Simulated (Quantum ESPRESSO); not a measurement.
## GdB2: cost and accuracy of cutoff, mesh and threshold together

Two starts of GdB2 are run at each rung of cutoff, mesh and threshold together.

Calculated with Quantum ESPRESSO 7.5; PBE; plane waves with SSSP 1.3 efficiency PBE potentials, no spin-orbit coupling (settings of the first rung).

## 1. The starting structure

Symmetry: P6/mmm, No. 191, hexagonal system. The conventional cell has a = 3.315 Å, b = 3.315 Å, c = 3.936 Å, α = 90.00°, β = 90.00°, γ = 120.00°. Nearest to Gd lie 12 B at 2.75 Å. B has 3 B at 1.91 Å and 6 Gd at 2.75 Å nearest. Farther neighbours are not listed.

The cell comes from the Crystallography Open Database.

## 2. Rung 1, start ferro +

pw.in reads:

```
&CONTROL
  calculation = 'scf'
  prefix = 'pwscf'
  outdir = './tmp'
  pseudo_dir = './pseudo'
  disk_io = 'nowf'
  tprnfor = .true.
  tstress = .true.
/
&SYSTEM
  ibrav = 0
  nat = 3
  ntyp = 2
  ecutwfc = 28
  ecutrho = 220
  nbnd = 23
  occupations = 'smearing'
  smearing = 'fd'
  degauss = 0.00367493
  nspin = 2
  starting_magnetization(1) = 0.3889
  starting_magnetization(2) = 0
/
&ELECTRONS
  conv_thr = 3d-06
  electron_maxstep = 150
  mixing_beta = 0.3
/
ATOMIC_SPECIES
Gd    157.2500 Gd.paw.z_18.atompaw.wentzcovitch.v1.2.upf
B      10.8100 b_pbe_v1.4.uspp.F.UPF
CELL_PARAMETERS angstrom
   3.3150000000    0.0000000000    0.0000000000
  -1.6575000000    2.8708742135    0.0000000000
   0.0000000000    0.0000000000    3.9360000000
ATOMIC_POSITIONS crystal
Gd      0.0000000000    0.0000000000    0.0000000000
B       0.3333333333    0.6666666667    0.5000000000
B       0.6666666667    0.3333333333    0.5000000000
K_POINTS automatic
4 4 4 0 0 0
```

Command:

```
> OMP_NUM_THREADS=1 mpirun -n 2 pw.x -nk 2 -in pw.in > pw.out
```

The program printed:

```text
Program PWSCF v.7.5 starts

     file Gd.paw.z_18.atompaw.wentzcovitch.v1.2.upf: wavefunction(s)  6S 0P 5D 0D 4F 0F renormalized
     Message from routine setup:
     using ibrav=0 with symmetry is DISCOURAGED, use correct ibrav instead

     K-points division:     npool     =       2
     Subspace diagonalization in iterative solution of the eigenvalue problem:

     bravais-lattice index     =            0
     lattice parameter (alat)  =       6.2644  a.u.
     unit-cell volume          =     252.7839 (a.u.)^3
     number of atoms/cell      =            3
     number of atomic types    =            2
     number of electrons       =        24.00
     number of Kohn-Sham states=           23
     kinetic-energy cutoff     =      28.0000  Ry
     charge density cutoff     =     220.0000  Ry
     scf convergence threshold =      3.0E-06
     mixing beta               =       0.3000
     number of iterations used =            8  plain     mixing
     Exchange-correlation=  SLA  PW   PBX  PBC
                           (   1   4   3   4   0   0   0)

     celldm(1)=   6.264442  celldm(2)=   0.000000  celldm(3)=   0.000000
     celldm(4)=   0.000000  celldm(5)=   0.000000  celldm(6)=   0.000000

     crystal axes: (cart. coord. in units of alat)
               a(1) = (   1.000000   0.000000   0.000000 )
               a(2) = (  -0.500000   0.866025   0.000000 )
               a(3) = (   0.000000   0.000000   1.187330 )

     reciprocal axes: (cart. coord. in units 2 pi/alat)
               b(1) = (  1.000000  0.577350 -0.000000 )
               b(2) = (  0.000000  1.154701  0.000000 )
               b(3) = (  0.000000 -0.000000  0.842226 )

     PseudoPot. # 1 for Gd read from file:
     Gd.paw.z_18.atompaw.wentzcovitch.v1.2.upf
     Pseudo is Projector augmented-wave + core cor, Zval = 18.0

     PseudoPot. # 2 for B  read from file:
     b_pbe_v1.4.uspp.F.UPF
     Pseudo is Ultrasoft + core correction, Zval =  3.0

     atomic species   valence    mass     pseudopotential
     Gd               18.00   157.25000     Gd( 1.00)
     B                 3.00    10.81000     B ( 1.00)

     Starting magnetic structure
     atomic species   magnetization
     Gd              0.389
     B               0.000

     24 Sym. Ops., with inversion, found

   Cartesian axes

     site n.     atom                  positions (alat units)
         1        Gd     tau(   1) = (   0.0000000   0.0000000   0.0000000  )
         2        B      tau(   2) = (  -0.0000000   0.5773503   0.5936652  )
         3        B      tau(   3) = (   0.5000000   0.2886751   0.5936652  )

     number of k points=    12  Fermi-Dirac smearing, width (Ry)=  0.0037
                       cart. coord. in units 2pi/alat
        k(    1) = (   0.0000000   0.0000000   0.0000000), wk =   0.0156250
        k(    2) = (   0.0000000   0.0000000   0.2105564), wk =   0.0312500
        k(    3) = (   0.0000000   0.0000000  -0.4211128), wk =   0.0156250
        k(    4) = (   0.0000000   0.2886751   0.0000000), wk =   0.0937500
        k(    5) = (   0.0000000   0.2886751   0.2105564), wk =   0.1875000
        [... 7 further k-points ...]

     Dense  grid:    13865 G-vectors     FFT dimensions: (  30,  30,  36)

     Smooth grid:     5089 G-vectors     FFT dimensions: (  24,  24,  25)

     Generating pointlists ...
     new r_m :   0.3416 (alat units)  2.1399 (a.u.) for type    1
     new r_m :   0.2382 (alat units)  1.4919 (a.u.) for type    2

     Initial potential from superposition of free atoms

     starting charge      23.9943, renormalised to      24.0000
     Starting wfcs are   40 randomized atomic wfcs
     Checking if some PAW data can be deallocated...

     Self-consistent Calculation

     iteration #  1     ecut=    28.00 Ry     beta= 0.30
     Davidson diagonalization with overlap
     ethr =  1.00E-02,  avg # of iterations =  2.7

     total energy              =    -696.71716181 Ry
     estimated scf accuracy    <       0.41743691 Ry

     total magnetization       =     7.47 Bohr mag/cell
     absolute magnetization    =     7.51 Bohr mag/cell

     iteration #  2     ecut=    28.00 Ry     beta= 0.30
     Davidson diagonalization with overlap
     ethr =  1.74E-03,  avg # of iterations =  1.6

     total energy              =    -696.76789222 Ry
     estimated scf accuracy    <       0.15888631 Ry

     total magnetization       =     7.17 Bohr mag/cell
     absolute magnetization    =     7.19 Bohr mag/cell

     [... further iterations left out ...]

     iteration #  9     ecut=    28.00 Ry     beta= 0.30
     Davidson diagonalization with overlap
     ethr =  2.48E-07,  avg # of iterations =  2.0

     total energy              =    -696.87803385 Ry
     estimated scf accuracy    <       0.00001733 Ry

     total magnetization       =     7.15 Bohr mag/cell
     absolute magnetization    =     7.24 Bohr mag/cell

     iteration # 10     ecut=    28.00 Ry     beta= 0.30
     Davidson diagonalization with overlap
     ethr =  7.22E-08,  avg # of iterations =  1.8

     Magnetic moment per site  (integrated on atomic sphere of radius R)
     atom   1 (R=0.342)  charge= 15.1858  magn=  6.9562
     atom   2 (R=0.238)  charge=  1.5395  magn= -0.0163
     atom   3 (R=0.238)  charge=  1.5395  magn= -0.0163

     End of self-consistent calculation

     [... lines left out ...]
     the Fermi energy is    14.1671 ev

!    total energy              =    -696.87803964 Ry
     estimated scf accuracy    <       0.00000090 Ry
     smearing contrib. (-TS)   =      -0.00066047 Ry
     internal energy E=F+TS    =    -696.87737917 Ry

     The total energy is F=E-TS. E is the sum of the following terms:
     one-electron contribution =     -82.10585328 Ry
     hartree contribution      =      59.73942374 Ry
     xc contribution           =     -29.60267561 Ry
     ewald contribution        =    -179.25789394 Ry
     one-center paw contrib.   =    -465.65038009 Ry

     total magnetization       =     7.15 Bohr mag/cell
     absolute magnetization    =     7.24 Bohr mag/cell

     convergence has been achieved in  10 iterations

     Forces acting on atoms (cartesian axes, Ry/au):

     atom    1 type  1   force =     0.00000000    0.00000000    0.00000000
     atom    2 type  2   force =     0.00000000    0.00000000    0.00000000
     atom    3 type  2   force =    -0.00000000   -0.00000000   -0.00000000

     Total force =     0.000000     Total SCF correction =     0.000000

     Computing stress (Cartesian axis) and pressure

          total   stress  (Ry/bohr**3)                   (kbar)     P=      -57.70
  -0.00039252   0.00000000   0.00000000          -57.74        0.00        0.00
   0.00000000  -0.00039252   0.00000000            0.00      -57.74        0.00
   0.00000000   0.00000000  -0.00039161            0.00        0.00      -57.61

=------------------------------------------------------------------------------=
   JOB DONE.
=------------------------------------------------------------------------------=
```

Elapsed: 21 s, on 2 MPI ranks of Arm Neoverse V1, shared host; peak memory 0.25 GiB.

Spin moment in the atom's sphere by atom:

```
atom  spin moment in the atom's sphere (μB)
 Gd1                                   6.96
  B2                                  -0.02
  B3                                  -0.02
```

This step gave:

| Item | Value |
| --- | --- |
| magnetization | 7.153 μB |
| final state | ferromagnetic |

## 3. Rung 1, start antiferro q=(0,0,1/2) +-

The wavevector q is in fractions of the reciprocal vectors of the crystal's primitive cell, as the cells of these inputs are built from it; moments change sign between cells as cos(2π q·R).

pw.in reads:

```
&CONTROL
  calculation = 'scf'
  prefix = 'pwscf'
  outdir = './tmp'
  pseudo_dir = './pseudo'
  disk_io = 'nowf'
  tprnfor = .true.
  tstress = .true.
/
&SYSTEM
  ibrav = 0
  nat = 6
  ntyp = 3
  ecutwfc = 28
  ecutrho = 220
  nbnd = 34
  occupations = 'smearing'
  smearing = 'fd'
  degauss = 0.00367493
  nspin = 2
  starting_magnetization(1) = 0.3889
  starting_magnetization(2) = -0.3889
  starting_magnetization(3) = 0
/
&ELECTRONS
  conv_thr = 6d-06
  electron_maxstep = 150
  mixing_beta = 0.3
/
ATOMIC_SPECIES
Gd1   157.2500 Gd.paw.z_18.atompaw.wentzcovitch.v1.2.upf
Gd2   157.2500 Gd.paw.z_18.atompaw.wentzcovitch.v1.2.upf
B      10.8100 b_pbe_v1.4.uspp.F.UPF
CELL_PARAMETERS angstrom
   3.3150000000    0.0000000000    0.0000000000
  -1.6575000000    2.8708742135    0.0000000000
   0.0000000000    0.0000000000    7.8720000000
ATOMIC_POSITIONS crystal
Gd1     0.0000000000    0.0000000000    0.0000000000
Gd2     0.0000000000    0.0000000000    0.5000000000
B       0.3333333333    0.6666666667    0.2500000000
B       0.3333333333    0.6666666667    0.7500000000
B       0.6666666667    0.3333333333    0.2500000000
B       0.6666666667    0.3333333333    0.7500000000
K_POINTS automatic
4 4 2 0 0 0
```

The program printed:

```text
     [... lines left out ...]
Program PWSCF v.7.5 starts
     [... lines left out ...]
     number of atoms/cell      =            6
     [... lines left out ...]
     number of electrons       =        48.00
     number of Kohn-Sham states=           34
     kinetic-energy cutoff     =      28.0000  Ry
     charge density cutoff     =     220.0000  Ry
     scf convergence threshold =      6.0E-06
     [... lines left out ...]
     24 Sym. Ops., with inversion, found
     [... lines left out ...]
     number of k points=     8  Fermi-Dirac smearing, width (Ry)=  0.0037
     [... lines left out ...]
     iteration # 13     ecut=    28.00 Ry     beta= 0.30
     [... lines left out ...]
     Magnetic moment per site  (integrated on atomic sphere of radius R)
     atom   1 (R=0.342)  charge= 15.1865  magn=  6.9448
     atom   2 (R=0.342)  charge= 15.1875  magn= -6.9517
     atom   3 (R=0.238)  charge=  1.5391  magn= -0.0003
     atom   4 (R=0.238)  charge=  1.5391  magn= -0.0003
     atom   5 (R=0.238)  charge=  1.5391  magn= -0.0003
     atom   6 (R=0.238)  charge=  1.5391  magn= -0.0003
     [... lines left out ...]
     the Fermi energy is    14.2160 ev
!    total energy              =   -1393.75222702 Ry
     estimated scf accuracy    <       0.00000065 Ry
     smearing contrib. (-TS)   =      -0.00302992 Ry
     [... lines left out ...]
     total magnetization       =    -0.02 Bohr mag/cell
     absolute magnetization    =    14.37 Bohr mag/cell
     convergence has been achieved in  13 iterations
     [... lines left out ...]
     Total force =     0.000255     Total SCF correction =     0.000289
     [... lines left out ...]
          total   stress  (Ry/bohr**3)                   (kbar)     P=      -23.64
     [... lines left out ...]
```

It took 62 s on 2 MPI ranks; peak memory 0.42 GiB.

Spin moment in the atom's sphere by atom:

```
atom  spin moment in the atom's sphere (μB)
 Gd1                                   6.94
 Gd2                                  -6.95
  B3                                   0.00
  B4                                   0.00
  B5                                   0.00
  B6                                   0.00
```

Read from the output:

```
magnetization : -0.022 μB
final state   : antiferromagnetic
```

## 4. Rung 2, start ferro +

pw.in reads:

```
&CONTROL
  calculation = 'scf'
  prefix = 'pwscf'
  outdir = './tmp'
  pseudo_dir = './pseudo'
  disk_io = 'nowf'
  tprnfor = .true.
  tstress = .true.
/
&SYSTEM
  ibrav = 0
  nat = 3
  ntyp = 2
  ecutwfc = 38
  ecutrho = 300
  nbnd = 23
  occupations = 'smearing'
  smearing = 'fd'
  degauss = 0.00367493
  nspin = 2
  starting_magnetization(1) = 0.3889
  starting_magnetization(2) = 0
/
&ELECTRONS
  conv_thr = 3d-07
  electron_maxstep = 150
  mixing_beta = 0.3
/
ATOMIC_SPECIES
Gd    157.2500 Gd.paw.z_18.atompaw.wentzcovitch.v1.2.upf
B      10.8100 b_pbe_v1.4.uspp.F.UPF
CELL_PARAMETERS angstrom
   3.3150000000    0.0000000000    0.0000000000
  -1.6575000000    2.8708742135    0.0000000000
   0.0000000000    0.0000000000    3.9360000000
ATOMIC_POSITIONS crystal
Gd      0.0000000000    0.0000000000    0.0000000000
B       0.3333333333    0.6666666667    0.5000000000
B       0.6666666667    0.3333333333    0.5000000000
K_POINTS automatic
6 6 6 0 0 0
```

The program printed:

```text
     [... lines left out ...]
Program PWSCF v.7.5 starts
     [... lines left out ...]
     number of atoms/cell      =            3
     [... lines left out ...]
     number of electrons       =        24.00
     number of Kohn-Sham states=           23
     kinetic-energy cutoff     =      38.0000  Ry
     charge density cutoff     =     300.0000  Ry
     scf convergence threshold =      3.0E-07
     [... lines left out ...]
     24 Sym. Ops., with inversion, found
     [... lines left out ...]
     number of k points=    28  Fermi-Dirac smearing, width (Ry)=  0.0037
     [... lines left out ...]
     iteration # 10     ecut=    38.00 Ry     beta= 0.30
     [... lines left out ...]
     Magnetic moment per site  (integrated on atomic sphere of radius R)
     atom   1 (R=0.342)  charge= 15.1874  magn=  6.9802
     atom   2 (R=0.238)  charge=  1.5384  magn= -0.0125
     atom   3 (R=0.238)  charge=  1.5384  magn= -0.0125
     [... lines left out ...]
     the Fermi energy is    14.1028 ev
!    total energy              =    -696.89135347 Ry
     estimated scf accuracy    <       0.00000010 Ry
     smearing contrib. (-TS)   =      -0.00087400 Ry
     [... lines left out ...]
     total magnetization       =     7.23 Bohr mag/cell
     absolute magnetization    =     7.30 Bohr mag/cell
     convergence has been achieved in  10 iterations
     [... lines left out ...]
     Total force =     0.000000     Total SCF correction =     0.000000
     [... lines left out ...]
          total   stress  (Ry/bohr**3)                   (kbar)     P=       -8.59
     [... lines left out ...]
```

Wall time 29 s (2 MPI ranks); peak memory 0.35 GiB.

This step gave:

```
magnetization  : 7.228 μB
final state    : ferromagnetic
largest moment : 6.980 μB
```

## 5. Rung 2, start antiferro q=(0,0,1/2) +-

pw.in reads:

```
&CONTROL
  calculation = 'scf'
  prefix = 'pwscf'
  outdir = './tmp'
  pseudo_dir = './pseudo'
  disk_io = 'nowf'
  tprnfor = .true.
  tstress = .true.
/
&SYSTEM
  ibrav = 0
  nat = 6
  ntyp = 3
  ecutwfc = 38
  ecutrho = 300
  nbnd = 34
  occupations = 'smearing'
  smearing = 'fd'
  degauss = 0.00367493
  nspin = 2
  starting_magnetization(1) = 0.3889
  starting_magnetization(2) = -0.3889
  starting_magnetization(3) = 0
/
&ELECTRONS
  conv_thr = 6d-07
  electron_maxstep = 150
  mixing_beta = 0.3
/
ATOMIC_SPECIES
Gd1   157.2500 Gd.paw.z_18.atompaw.wentzcovitch.v1.2.upf
Gd2   157.2500 Gd.paw.z_18.atompaw.wentzcovitch.v1.2.upf
B      10.8100 b_pbe_v1.4.uspp.F.UPF
CELL_PARAMETERS angstrom
   3.3150000000    0.0000000000    0.0000000000
  -1.6575000000    2.8708742135    0.0000000000
   0.0000000000    0.0000000000    7.8720000000
ATOMIC_POSITIONS crystal
Gd1     0.0000000000    0.0000000000    0.0000000000
Gd2     0.0000000000    0.0000000000    0.5000000000
B       0.3333333333    0.6666666667    0.2500000000
B       0.3333333333    0.6666666667    0.7500000000
B       0.6666666667    0.3333333333    0.2500000000
B       0.6666666667    0.3333333333    0.7500000000
K_POINTS automatic
6 6 3 0 0 0
```

The program printed:

```text
     [... lines left out ...]
Program PWSCF v.7.5 starts
     [... lines left out ...]
     number of atoms/cell      =            6
     [... lines left out ...]
     number of electrons       =        48.00
     number of Kohn-Sham states=           34
     kinetic-energy cutoff     =      38.0000  Ry
     charge density cutoff     =     300.0000  Ry
     scf convergence threshold =      6.0E-07
     [... lines left out ...]
     24 Sym. Ops., with inversion, found
     [... lines left out ...]
     number of k points=    14  Fermi-Dirac smearing, width (Ry)=  0.0037
     [... lines left out ...]
     iteration # 14     ecut=    38.00 Ry     beta= 0.30
     [... lines left out ...]
     Magnetic moment per site  (integrated on atomic sphere of radius R)
     atom   1 (R=0.342)  charge= 15.1872  magn=  6.9433
     atom   2 (R=0.342)  charge= 15.1869  magn= -6.9401
     atom   3 (R=0.238)  charge=  1.5371  magn=  0.0001
     atom   4 (R=0.238)  charge=  1.5371  magn=  0.0001
     atom   5 (R=0.238)  charge=  1.5371  magn=  0.0001
     atom   6 (R=0.238)  charge=  1.5371  magn=  0.0001
     [... lines left out ...]
     the Fermi energy is    14.0631 ev
!    total energy              =   -1393.77995619 Ry
     estimated scf accuracy    <       0.00000015 Ry
     smearing contrib. (-TS)   =      -0.00261122 Ry
     [... lines left out ...]
     total magnetization       =     0.01 Bohr mag/cell
     absolute magnetization    =    14.34 Bohr mag/cell
     convergence has been achieved in  14 iterations
     [... lines left out ...]
     Total force =     0.000063     Total SCF correction =     0.000417
     [... lines left out ...]
          total   stress  (Ry/bohr**3)                   (kbar)     P=      -14.74
     [... lines left out ...]
```

It took 87 s on 2 MPI ranks; peak memory 0.61 GiB.

Read from the output:

```yaml
magnetization: 0.01 μB
final_state: antiferromagnetic
largest_moment: 6.943 μB
```

## 6. Rung 3, start ferro +

pw.in reads:

```
&CONTROL
  calculation = 'scf'
  prefix = 'pwscf'
  outdir = './tmp'
  pseudo_dir = './pseudo'
  disk_io = 'nowf'
  tprnfor = .true.
  tstress = .true.
/
&SYSTEM
  ibrav = 0
  nat = 3
  ntyp = 2
  ecutwfc = 50
  ecutrho = 400
  nbnd = 23
  occupations = 'smearing'
  smearing = 'fd'
  degauss = 0.00367493
  nspin = 2
  starting_magnetization(1) = 0.3889
  starting_magnetization(2) = 0
/
&ELECTRONS
  conv_thr = 6d-09
  electron_maxstep = 150
  mixing_beta = 0.3
/
ATOMIC_SPECIES
Gd    157.2500 Gd.paw.z_18.atompaw.wentzcovitch.v1.2.upf
B      10.8100 b_pbe_v1.4.uspp.F.UPF
CELL_PARAMETERS angstrom
   3.3150000000    0.0000000000    0.0000000000
  -1.6575000000    2.8708742135    0.0000000000
   0.0000000000    0.0000000000    3.9360000000
ATOMIC_POSITIONS crystal
Gd      0.0000000000    0.0000000000    0.0000000000
B       0.3333333333    0.6666666667    0.5000000000
B       0.6666666667    0.3333333333    0.5000000000
K_POINTS automatic
10 10 10 0 0 0
```

The program printed:

```text
     [... lines left out ...]
Program PWSCF v.7.5 starts
     [... lines left out ...]
     number of atoms/cell      =            3
     [... lines left out ...]
     number of electrons       =        24.00
     number of Kohn-Sham states=           23
     kinetic-energy cutoff     =      50.0000  Ry
     charge density cutoff     =     400.0000  Ry
     scf convergence threshold =      6.0E-09
     [... lines left out ...]
     24 Sym. Ops., with inversion, found
     [... lines left out ...]
     number of k points=    84  Fermi-Dirac smearing, width (Ry)=  0.0037
     [... lines left out ...]
     iteration # 12     ecut=    50.00 Ry     beta= 0.30
     [... lines left out ...]
     Magnetic moment per site  (integrated on atomic sphere of radius R)
     atom   1 (R=0.342)  charge= 15.1856  magn=  6.9713
     atom   2 (R=0.238)  charge=  1.5389  magn= -0.0100
     atom   3 (R=0.238)  charge=  1.5389  magn= -0.0100
     [... lines left out ...]
     the Fermi energy is    14.1153 ev
!    total energy              =    -696.89077819 Ry
     estimated scf accuracy    <          3.9E-09 Ry
     smearing contrib. (-TS)   =      -0.00085221 Ry
     [... lines left out ...]
     total magnetization       =     7.21 Bohr mag/cell
     absolute magnetization    =     7.27 Bohr mag/cell
     convergence has been achieved in  12 iterations
     [... lines left out ...]
     Total force =     0.000000     Total SCF correction =     0.000000
     [... lines left out ...]
          total   stress  (Ry/bohr**3)                   (kbar)     P=       -7.15
     [... lines left out ...]
```

The job ended after 81 s (2 MPI ranks; peak memory 0.54 GiB).

Read from the output:

```yaml
magnetization: 7.211 μB
final_state: ferromagnetic
largest_moment: 6.971 μB
```

(Part 1 of 2 ends here.)

[Logs and program files are shortened in this print: banners, set-up blocks, solver, clock and traceback lines can be left out without a mark of their own.]

[Logs are printed without paths, hosts, clocks, repeated set-up lines and the standing remarks that a program may print on its own settings, such as how far it seeks lower states.]

[Hosts, paths, dates, database ids (printed as entryN), source tags and the programs' standing remarks are cut or masked in the printed files.]

[Where a cell is said to come from a database of computed structures, the database is the Materials Project.]
